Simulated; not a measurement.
# AlCu (Pm-3m): from the cell to its phonons, part 2 of 2

Wanted: vibrations and spectra of AlCu (Pm-3m); the cell is already relaxed.

DFT PBEsol, scalar-relativistic, plane waves, PAW.

So far: The starting structure; Response at finite wavevector.

## 2. Response at finite wavevector (continued)

The partial phonon density of states has structure finer than the step of the table below, so its rows give means over 10 cm⁻¹, whole bins alone (the curve runs from -57.7 to 349 cm⁻¹). Peaks (cm⁻¹: height): Al 239.1: 0.0389, 277.5: 0.0254, 315.9: 0.0378; Cu 90.7: 0.0226, 147.0: 0.0457.

Phonopy on the run's constants, 19x19x19 mesh, Gaussian sigma 2.9 cm-1. Interpolated from a 4×4×4 q mesh. Partial phonon density of states against wavenumber; means over each step; values in 1/cm⁻¹/cell:

```
wavenumber (cm⁻¹)       Al       Cu
              -50   6.0e-5   2.7e-4
              -40   2.1e-4   9.6e-4
              -30   2.9e-4  0.00132
              -20   1.3e-4   5.9e-4
              -10   1.7e-4   6.3e-4
                0   5.6e-5   1.7e-4
               10   2.2e-4   8.5e-4
               20   8.1e-4  0.00269
               30  0.00148  0.00565
               40  0.00197  0.00743
               50  0.00235  0.00948
               60  0.00270   0.0115
               70  0.00331   0.0157
               80  0.00300   0.0155
               90  0.00336   0.0198
              100  0.00271   0.0183
              110  0.00292   0.0235
              120  0.00228   0.0275
              130  0.00177   0.0343
              140  0.00122   0.0376
              150   4.7e-4   0.0327
              160   1.4e-5  0.00190
              170        0        0
              180        0        0
              190        0        0
              200        0        0
              210        0        0
              220   3.8e-5   6.0e-7
              230  0.00775   2.0e-4
              240   0.0353  0.00211
              250   0.0339  0.00418
              260   0.0259  0.00315
              270   0.0201  0.00223
              280   0.0209  0.00268
              290   0.0270  0.00369
              300   0.0312  0.00438
              310   0.0347  0.00496
              320   0.0283  0.00366
              330  0.00340   2.8e-4
              340   1.7e-5        0
```

Second derivatives of the energy by pair, one row for each kind of neighbour of each atom listed. Each entry sums the pair over the periodic images of the supercell that the q mesh stands for, and in a polar crystal it holds the long-range dipole part too. Force constants by pair, by row:

```
atom  neighbour  distance (Å)  third of the trace (eV/Å²)  along the pair's line (eV/Å²)
 Al1     itself             0                       7.057                              –
 Al1         Cu         2.559                      -0.593                         -2.079
 Al1         Al         2.955                     -0.2449                        -0.9021
 Al1         Al         4.179                     -0.0664                        -0.2366
 Al1         Cu           4.9                      0.0147                         0.0624
 Al1         Al         5.118                     -0.0367                        -0.0736
 Al1         Al          5.91                       0.006                        -0.0435
 Al1         Cu         6.441                     -0.0041                        -0.0183
 Al1         Al         6.608                    -9.00e-4                         0.0035
 Cu2     itself             0                       4.628                              –
 Cu2         Al         2.559                      -0.593                         -2.079
 Cu2         Cu         2.955                      0.0813                         0.0667
 Cu2         Cu         4.179                     -0.0631                        -0.2464
 Cu2         Al           4.9                      0.0147                         0.0624
 Cu2         Cu         5.118                       0.015                         0.0602
 Cu2         Cu          5.91                     -0.0485                        -0.1328
 Cu2         Al         6.441                     -0.0041                        -0.0183
 Cu2         Cu         6.608                     -0.0124                        -0.0059
```

Symmetry leaves 10 wavevectors to solve. The lowest mode among them, the acoustic zeros apart, lies at q = (0, -0.5, -0.5) and is imaginary, 49.2i cm⁻¹, so the energy falls along it.

## 3. Another isotope

An isotope changes the mass and not the force constants, so no new electronic calculation is needed; the shifts show which modes move this element.

The same force constants with the mass of Cu changed from 63.546 to 64.928 u (phonopy, no LO-TO term). Both lists are sorted by frequency; levels can cross, so a row need not hold one and the same mode. Modes under 3 cm⁻¹ are left out. Isotope shifts, by row:

```
          q  rank  natural mass (cm⁻¹)  changed mass (cm⁻¹)
      0 0 0     4                  254                253.2
      0 0 0     5                  254                253.2
      0 0 0     6                  254                253.2
   0 0 0.25     1                90.63                89.85
   0 0 0.25     2                90.63                89.85
   0 0 0.25     3                115.1                  114
   0 0 0.25     4                244.1                243.6
   0 0 0.25     5                244.1                243.6
   0 0 0.25     6                291.5                291.1
   0 0 -0.5     1                129.5                128.1
   0 0 -0.5     2                129.5                128.1
   0 0 -0.5     3                155.7                  154
   0 0 -0.5     4                230.7                230.7
   0 0 -0.5     5                230.7                230.7
   0 0 -0.5     6                329.8                329.8
0 0.25 0.25     1                29.12                28.88
0 0.25 0.25     2                124.7                123.5
0 0.25 0.25     3                151.5                149.9
0 0.25 0.25     4                241.4                241.1
0 0.25 0.25     5                282.7                282.7
0 0.25 0.25     6                292.2                291.5
```

A mode of this element alone would shift by -1.07 %. The highest zone-centre frequency without the field goes from 254.0 to 253.2 cm⁻¹ (-0.3 %). The product of the frequency ratios over all optical modes at Γ is 0.990; the product rule, (m/m′)^(3k/2) (M′/M)^(3/2) with k = 1 such atoms and M the mass of the cell, gives 0.991.

## 4. Outcome

* space group (within 0.01 Å): Pm-3m
* volume per atom: 12.9 Å³
* electronic character: no gap on this mesh
* highest optical mode at the zone centre (no LO-TO term): 254 cm⁻¹
* lowest optical zone-centre mode: 254 cm⁻¹
* lowest mode on the q mesh (acoustic modes at Γ apart): -49.2 cm⁻¹
* highest frequency on the path or at a solved wavevector: 330 cm⁻¹
* imaginary modes on the 4×4×4 q mesh: yes

**Reading.** Modes are clearly imaginary (beyond 10i cm⁻¹) at 1 of the 10 irreducible wavevectors, most at q = (0, -0.5, -0.5) (49.2i cm⁻¹), so this structure is not a minimum of the energy. The optical modes at Γ form one degenerate level at 254 cm⁻¹. With no gap, or one that is small against the smearing, the frequencies hang on the k mesh and the smearing, most of all near Kohn anomalies. A phonon run warned that its eigensolver left some bands unconverged in a pass. These are harmonic frequencies at zero temperature: anharmonic shifts, linewidths and thermal expansion are left out.

Run time: 4.5 min on 4 threads of Intel Xeon 6975P-C (Granite Rapids), shared host (DFPT phonons, PBEsol, AlCu, 2 atoms, k-mesh 12×12×12, cutoff 420 eV, q-mesh 4×4×4).

[Logs are printed without paths, hosts, clocks, repeated set-up lines and the standing remarks that a program may print on its own settings, such as how far it seeks lower states.]

[Hosts, paths, dates, database ids (printed as entryN), source tags and the programs' standing remarks are cut or masked in the printed files.]
